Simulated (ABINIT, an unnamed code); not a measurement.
# CsH (Pm-3m): response to strain, field and displacements, part 3 of 3

How stiff is CsH (Pm-3m), and how do its ions respond?

ABINIT 10.8.3; DFT LDA, scalar-relativistic, plane waves, PseudoDojo norm-conserving pseudopotentials.

So far. Step 5 (Linear response at Γ): The acoustic modes at Γ come out as far as 0.1 cm⁻¹ from zero, where they should vanish, a small numerical error; the Born charges miss their sum rule by 4.2e-5 e, which is good. Step 6 (Zone-centre analysis): The rule moves no optical mode by more than 0.1 cm⁻¹.

## 8. Finite strains in the unnamed code

Finite strains of the cell give the same constants by another road.

This step: DFT LDA, scalar-relativistic, plane waves, PseudoDojo norm-conserving pseudopotentials (unnamed code).

File input.yaml:

```yaml
crystal:
  lattice:
    - [3.6366299013, 0.0, 0.0]
    - [0.0, 3.6366299013, 0.0]
    - [0.0, 0.0, 3.6366299013]
  atoms:
    - { symbol: Cs, position: [0.0, 0.0, 0.0] }
    - { symbol: H, position: [0.5, 0.5, 0.5] }
kpoints:
  mp_grid: { grid: [6, 6, 6] }
hamiltonian:
  xc: lda
  pseudopotentials: { kind: nc, accuracy: standard }
scf:
  occupations: { method: fixed }
output:
  forces: true
  stress: true
  eigenvalues: true
basis:
  ecutwfc: 1061.244
elastic:
  mode: relaxed_ion
```

Run with:

```
> dft run input.yaml --threads 2 --pin off --max-ram 4096MiB --backend cpu --events-out ev --progress --plain --runs-dir out
```

Log:

```text
Engine: dft, x86_64-unknown-linux-gnu
Pseudopotentials: kind: nc
Pseudopotential: Cs, nc, valence charge 9, recommended cutoff 653.07327 eV (normal), Cs.nc.paw (PseudoDojo's, or run here from an input of PseudoDojo's; its table is named by hamiltonian.pseudopotentials.accuracy)
Pseudopotential: H, nc, valence charge 1, recommended cutoff 1006.821291 eV (normal), H.nc.paw (PseudoDojo's, or run here from an input of PseudoDojo's; its table is named by hamiltonian.pseudopotentials.accuracy)
Functional definition: SPW92
  exchange = slater_x
  correlation = pw_c
Crystal: 2 atoms, lattice volume = 48.095 Å³
Basis set: ecut = 1061.244 eV, 3791 PW (Γ)
Bands: 9, of which v1, the nominal top of the filled ones, is band 5 counted from 1 (4 counted from 0)
Symmetry: 48 space group operations
Space group: Pm-3m (ITA 221), of the structure as read, at distance tolerance 3.6e-5 Å
k-points: 20 of 216
Non-local potential: Cs, projectors of the file, l = 0: 2, l = 1: 2, l = 2: 2, l = 3: 2
Non-local potential: H, projectors of the file, l = 0: 2, l = 1: 1
Initial density: superposition of atomic densities (chi_scale 0.1, normalization cell, long waves kept (reshape's long-wave potential 0.00 eV rms))
Initial wavefunctions: pseudopotential atomic-orbital guess
Functional: x = slater, c = lda
SCF iter   1: F=—  HF=-654.356032 eV  |F-HF|=—  |Δ(HF+E_count)|=         —  Δρ=3.92e-2  dr2=1.22e0  ethr=3.10e-3  ⟨swp⟩=5.3  Hψ=1219  notcnv=0  defer=34
preconditioner: auto → none  [insulator: Δε(μ)=3.589 eV  Ē_g=11.807 eV  n_scr=6 (ndim 8)  ℏωp=15.1 eV  f_vac=0.000  ε∞_Penn≈2.6]
SCF iter   2: F=—  HF=-653.877243 eV  |F-HF|=—  |Δ(HF+E_count)|=   4.79e-1  Δρ=5.05e-3  dr2=1.79e-2  ethr=3.10e-3  ⟨swp⟩=3.1  Hψ=450  notcnv=0  defer=40
SCF iter   3: F=—  HF=-653.874944 eV  |F-HF|=—  |Δ(HF+E_count)|=   2.30e-3  Δρ=2.57e-3  dr2=1.92e-3  ethr=1.79e-4  ⟨swp⟩=2.5  Hψ=416  notcnv=0  defer=39
SCF iter   4: F=—  HF=-653.875451 eV  |F-HF|=—  |Δ(HF+E_count)|=   5.07e-4  Δρ=3.91e-4  dr2=6.44e-5  ethr=1.92e-5  ⟨swp⟩=2.0  Hψ=231  notcnv=0  defer=39
SCF iter   5: F=—  HF=-653.875448 eV  |F-HF|=—  |Δ(HF+E_count)|=   3.44e-6  Δρ=5.43e-5  dr2=1.31e-6  ethr=6.44e-7  ⟨swp⟩=2.4  Hψ=284  notcnv=0  defer=39
SCF iter   6: F=—  HF=-653.875442 eV  |F-HF|=—  |Δ(HF+E_count)|=   5.85e-6  Δρ=5.77e-6  dr2=1.55e-8  ethr=1.31e-8  ⟨swp⟩=2.3  Hψ=288  notcnv=0  defer=39
SCF iter   7: F=—  HF=-653.875442 eV  |F-HF|=—  |Δ(HF+E_count)|=  4.20e-10  Δρ=9.88e-7  dr2=4.75e-10  ethr=1.55e-10  ⟨swp⟩=2.4  Hψ=296  notcnv=0  defer=39
SCF iter   8: F=—  HF=-653.875442 eV  |F-HF|=—  |Δ(HF+E_count)|=  1.13e-10  Δρ=6.42e-8  dr2=1.43e-12  ethr=4.75e-12  ⟨swp⟩=2.2  Hψ=285  notcnv=0  defer=39
SCF iter   9: F=-653.875442 eV  HF=-653.875442 eV  |F-HF|=1.14e-13  |Δ(HF+E_count)|=  2.27e-12  Δρ=1.16e-8  dr2=4.08e-14  ethr=1.00e-12  ⟨swp⟩=13.7  Hψ=2081  notcnv=0
SCF 1 converged in 9 iterations: F = -653.875442 eV  dr2 = 4.08e-14
Crystal: 2 atoms, lattice volume = 47.902 Å³
Basis set: ecut = 1061.244 eV, 3775 PW (Γ)
Symmetry: 16 space group operations
k-points: 40 of 216
Initial density: handed on by an earlier stage of this run
Initial wavefunctions: those handed on with the density
iter 1 solved again at ethr=6.52e-7 eV; its pass at ethr=3.10e-3 eV (dr2=6.52e-5 eV) is discarded
[...]
preconditioner: auto → none  [insulator: Δε(μ)=2.414 eV  Ē_g=11.948 eV  n_scr=6 (ndim 8)  ℏωp=15.2 eV  f_vac=0.000  ε∞_Penn≈2.6]
[...]
SCF 2 converged in 7 iterations: F = -653.875313 eV  dr2 = 3.94e-14
Crystal: 2 atoms, lattice volume = 48.287 Å³
[...]
preconditioner: auto → none  [insulator: Δε(μ)=2.402 eV  Ē_g=11.931 eV  n_scr=6 (ndim 8)  ℏωp=15.1 eV  f_vac=0.000  ε∞_Penn≈2.6]
[...]
SCF 3 converged in 5 iterations: F = -653.875321 eV  dr2 = 2.50e-14
Crystal: 2 atoms, lattice volume = 48.191 Å³
[...]
preconditioner: auto → none  [insulator: Δε(μ)=2.411 eV  Ē_g=11.936 eV  n_scr=6 (ndim 8)  ℏωp=15.1 eV  f_vac=0.000  ε∞_Penn≈2.6]
[...]
SCF 4 converged in 3 iterations: F = -653.875412 eV  dr2 = 3.29e-15
Crystal: 2 atoms, lattice volume = 47.999 Å³
[...]
preconditioner: auto → none  [insulator: Δε(μ)=2.414 eV  Ē_g=11.946 eV  n_scr=6 (ndim 8)  ℏωp=15.2 eV  f_vac=0.000  ε∞_Penn≈2.6]
[...]
SCF 5 converged in 2 iterations: F = -653.875409 eV  dr2 = 7.92e-14
Basis set: ecut = 1061.244 eV, 3783 PW (Γ)
Symmetry: 8 space group operations
k-points: 52 of 216
[...]
preconditioner: auto → none  [insulator: Δε(μ)=2.407 eV  Ē_g=11.939 eV  n_scr=6 (ndim 8)  ℏωp=15.1 eV  f_vac=0.000  ε∞_Penn≈2.6]
[...]
SCF 6 converged in 6 iterations: F = -653.875417 eV  dr2 = 1.13e-14
iter 1 solved again at ethr=2.08e-11 eV; its pass at ethr=3.10e-3 eV (dr2=2.08e-9 eV) is discarded
SCF iter   1: F=—  HF=-653.875417 eV  |F-HF|=—  |Δ(HF+E_count)|=         —  Δρ=2.01e-6  dr2=2.03e-9  ethr=2.08e-11  ⟨swp⟩=2.6  Hψ=3346  notcnv=0  defer=58
SCF iter   2: F=—  HF=-653.875417 eV  |F-HF|=—  |Δ(HF+E_count)|=  4.67e-10  Δρ=5.06e-7  dr2=4.25e-11  ethr=2.03e-11  ⟨swp⟩=1.9  Hψ=517  notcnv=0  defer=58
SCF iter   3: F=—  HF=-653.875417 eV  |F-HF|=—  |Δ(HF+E_count)|=  6.14e-11  Δρ=1.92e-7  dr2=1.98e-12  ethr=4.25e-13 (applied; sched 1.00e-12)  ⟨swp⟩=2.3  Hψ=695  notcnv=0  defer=58
SCF iter   4: F=—  HF=-653.875417 eV  |F-HF|=—  |Δ(HF+E_count)|=  1.46e-11  Δρ=5.00e-8  dr2=1.01e-13  ethr=1.00e-12  ⟨swp⟩=5.8  Hψ=1806  notcnv=0
SCF iter   5: F=-653.875417 eV  HF=-653.875417 eV  |F-HF|=2.27e-13  |Δ(HF+E_count)|=  1.25e-12  Δρ=1.32e-9  dr2=4.31e-16  ethr=1.00e-12  ⟨swp⟩=4.0  Hψ=1434  notcnv=0
SCF 7 converged in 5 iterations: F = -653.875417 eV  dr2 = 4.31e-16
SCF iter   1: F=—  HF=-653.875436 eV  |F-HF|=—  |Δ(HF+E_count)|=         —  Δρ=1.26e-7  dr2=2.84e-13  ethr=1.00e-12  ⟨swp⟩=6.3  Hψ=3286  notcnv=0  defer=73
preconditioner: auto → none  [insulator: Δε(μ)=2.413 eV  Ē_g=11.941 eV  n_scr=6 (ndim 8)  ℏωp=15.1 eV  f_vac=0.000  ε∞_Penn≈2.6]
SCF iter   2: F=-653.875436 eV  HF=-653.875436 eV  |F-HF|=1.25e-12  |Δ(HF+E_count)|=  3.30e-12  Δρ=6.34e-8  dr2=6.77e-14  ethr=1.00e-12  ⟨swp⟩=3.7  Hψ=2586  notcnv=0
SCF 8 converged in 2 iterations: F = -653.875436 eV  dr2 = 6.77e-14
SCF iter   1: F=—  HF=-653.875436 eV  |F-HF|=—  |Δ(HF+E_count)|=         —  Δρ=1.27e-7  dr2=2.89e-13  ethr=1.00e-12  ⟨swp⟩=6.9  Hψ=3442  notcnv=0  defer=88
preconditioner: auto → none  [insulator: Δε(μ)=2.413 eV  Ē_g=11.940 eV  n_scr=6 (ndim 8)  ℏωp=15.1 eV  f_vac=0.000  ε∞_Penn≈2.6]
SCF iter   2: F=-653.875436 eV  HF=-653.875436 eV  |F-HF|=9.09e-13  |Δ(HF+E_count)|=  3.41e-12  Δρ=6.33e-8  dr2=6.66e-14  ethr=1.00e-12  ⟨swp⟩=3.8  Hψ=2585  notcnv=0
SCF 9 converged in 2 iterations: F = -653.875436 eV  dr2 = 6.66e-14
SCF converged after 9 iterations
Free energy (F): -653.875442 eV
Harris-Foulkes:  -653.875442 eV  (|F-HF|=1.14e-13)
Internal energy: -653.875442 eV  (E = F + TS)
E sigma→0 (E₀):  -653.875442 eV
Fermi energy:    5.380286 eV
--- Per-component energies (eV) ---
  E_band       = -40.668878
  E_kinetic    = 155.308040
  E_local      = -280.037739  (includes V_loc(G=0)·N_el)
  E_nonlocal   = 89.896254
  E_hartree    = 66.846900
  E_xc         = -196.692147
  E_vxc        = -139.529232  (∫ρ·V_xc dr)
  E_ewald      = -489.196751
  E_smearing   = -0.000000  (= −TS)
  E_closure    = -0.000000  (closes the sum)
  Σ components = -653.875442   (vs F -653.875442, Δ=0.00e0)
--- Forces (eV/Å), atoms counted from 1 ---
  atom   1  Cs     0.00000000    -0.00000000     0.00000000
  atom   2  H      0.00000000    -0.00000000     0.00000000
  max |Σ_I F_I| component: 2.63e-31 eV/Å
--- Stress (GPa, compression-positive) ---
        0.002343       0.000000       0.000000
        0.000000       0.002343       0.000000
        0.000000      -0.000000       0.002343
  P = ⅓ Tr σ = 0.0023 GPa (0.023 kbar)
--- Band table (eV; the first three rows and the last of 20) ---
  k-point 0: bands = ["-16.4492", "-2.1166", "-2.1166", "-2.1166", "3.2239", "8.5265", "8.5265", "13.6540", "15.7764"]
  k-point 1: bands = ["-16.3879", "-2.7884", "-2.0596", "-2.0596", "3.7445", "8.7119", "9.1865", "12.6976", "13.7608"]
  k-point 2: bands = ["-16.2601", "-3.8459", "-1.9418", "-1.9418", "4.7180", "8.8855", "9.1616", "12.2531", "12.2531"]
  k-point 19: bands = ["-15.7207", "-3.4796", "-3.4796", "-3.4796", "5.3803", "7.8006", "7.8006", "7.8006", "17.4217"]
--- Elastic constants: 2 strain directions × 4 members + reference (group order 48) ---
  dense FFT box of the reference and of every strained cell: 40×40×40
  strains applied: 11, 23; error gains: componentwise 1.00 (the most a stress slope's error grows in a printed constant), spectral 1.73 (1 for all six strains in a standard setting)
  C = ∂σ_k/∂η_j (tension-positive GPa; Voigt order 11 22 33 23 13 12):
        51.977      2.322      2.322     -0.000     -0.000     -0.000
         2.322     51.977      2.322     -0.000     -0.000     -0.000
         2.322      2.322     51.977     -0.000     -0.000     -0.000
        -0.000     -0.000     -0.000     10.290      0.000      0.000
        -0.000      0.000      0.000      0.000     10.290     -0.000
         0.000     -0.000     -0.000      0.000      0.000     10.290
  reference stress σ⁰ (GPa):     -0.002     -0.002     -0.002      0.000     -0.000     -0.000
  C* (energy form; C + prestress term) asymmetry max|C*_kj − C*_jk| = 3.997e-15 GPa — a small one proves nothing (zero by symmetry where the batch's group is 432, −43m or m−3m); a large one is finite-difference/SCF noise where every solve meets its electron count
  moduli (Voigt/Reuss/Hill, GPa): K = 18.87/18.87/18.87   G = 16.10/13.44/14.77   E = 35.14   ν = 0.190
  mechanically stable: yes (min eigenvalue of sym C = 10.29 GPa)
  strain η (Voigt 11):  stress-route row diagonal C_11 = 51.98 GPa, energy-path curvature d²(F+E_count+ΔE)/dδ²/Ω₀ = 51.97 GPa
    cells at ±δ against ±2δ: C11 51.98 and 51.99 GPa, apart by 0.01 % of the column's largest entry
         δ    σ_11 (GPa)             F (eV)   n_scf  n_hpsi   n_pw
    -4.000e-3      -0.2135        -653.8753133       7    7807   3808   relax 0 steps, max|allowed force component| 1.23e-31 eV/Å
    -2.000e-3      -0.1071        -653.8754095       2    5717   3840   relax 0 steps, max|allowed force component| 3.12e-30 eV/Å
     2.000e-3       0.1008        -653.8754120       3    5765   3840   relax 0 steps, max|allowed force component| 3.71e-30 eV/Å
     4.000e-3       0.2024        -653.8753213       5    6484   3840   relax 0 steps, max|allowed force component| 1.48e-31 eV/Å
  strain η (Voigt 23):  stress-route row diagonal C_44 = 10.29 GPa, energy-path curvature d²(F+E_count+ΔE)/dδ²/Ω₀ = 10.29 GPa
    cells at ±δ against ±2δ: C44 10.29 and 10.29 GPa, apart by 0.01 % of the column's largest entry
         δ    σ_23 (GPa)             F (eV)   n_scf  n_hpsi   n_pw
    -4.000e-3      -0.0412        -653.8754174       6    9664   3840   relax 0 steps, max|allowed force component| 9.86e-32 eV/Å
    -2.000e-3      -0.0206        -653.8754358       2    7387   3840   relax 0 steps, max|allowed force component| 9.86e-32 eV/Å
     2.000e-3       0.0206        -653.8754358       2    7228   3840   relax 0 steps, max|allowed force component| 9.86e-32 eV/Å
     4.000e-3       0.0412        -653.8754174       5    9176   3840   relax 0 steps, max|allowed force component| 3.45e-31 eV/Å
```

Wall time 18 s (2 threads of Intel Xeon at 2.70GHz, shared host); peak memory 0.4 GiB.

Numbers from this step:

| Quantity | Value |
| --- | --- |
| pressure | 0.002343 GPa |
| gap on the k-mesh | 2.420 eV |

The Voigt bulk modulus by finite strains is 18.87 GPa.

## 9. The two compared

The two runs side by side. Further quantities:

```csv
quantity,ABINIT,unnamed code
C11 (GPa),51.93,51.98
C12 (GPa),2.34,2.32
C13 (GPa),2.34,2.32
C22 (GPa),51.93,51.98
C23 (GPa),2.34,2.32
C33 (GPa),51.93,51.98
C44 (GPa),10.29,10.29
C55 (GPa),10.29,10.29
C66 (GPa),10.29,10.29
```

## 10. Results

* space group after relaxation: Pm-3m
* volume per atom: 24.0 Å³
* highest optical zone-centre mode (no LO-TO term): 417.3 cm⁻¹
* highest mode moved by the LO-TO term: 709 cm⁻¹
* mean high-frequency dielectric constant: 4.20
* largest Born charge in size (third of the trace): 1.16 e
* mean static dielectric constant: 12.1
* C11, C33, C44, C12 (relaxed ions): 51.93, 51.93, 10.29, 2.34 GPa
* imaginary optical modes at the zone centre (no q mesh in this session): none

**Reading.** CsH (Pm-3m) has a bulk modulus of 18.87 GPa (Voigt mean, relaxed ions). With an inversion centre the piezoelectric tensor vanishes by symmetry. At the LDA level the optical modes of CsH (Pm-3m) at the zone centre (no LO-TO term) lie at 417 cm⁻¹. Along the directions run, the highest mode that the macroscopic field moves lies at 709 cm⁻¹. Lattice motion raises the mean dielectric constant from 4.200 to 12.12. Clamped and relaxed constants agree within 0.5 GPa. Strain response and finite strains agree within 0.1 % of the largest constant. The Lyddane-Sachs-Teller relation holds: (ωLO/ωTO)² is 2.89 and ε₀/ε∞ is 2.89. These are harmonic frequencies at zero temperature: anharmonic shifts and linewidths and thermal expansion are left out. Spin-orbit coupling is left out, which can matter for the heavy elements here. The structure comes from a database by way of an earlier relaxation and need not be the phase that is stable at ambient conditions.

[Host names and launcher messages were left out of these logs when they were recorded.]

[Logs are printed without paths, hosts, clocks, repeated set-up lines and the standing remarks that a program may print on its own settings, such as how far it seeks lower states.]

[Hosts, paths, dates, database ids (printed as entryN), source tags and the programs' standing remarks are cut or masked in the printed files.]
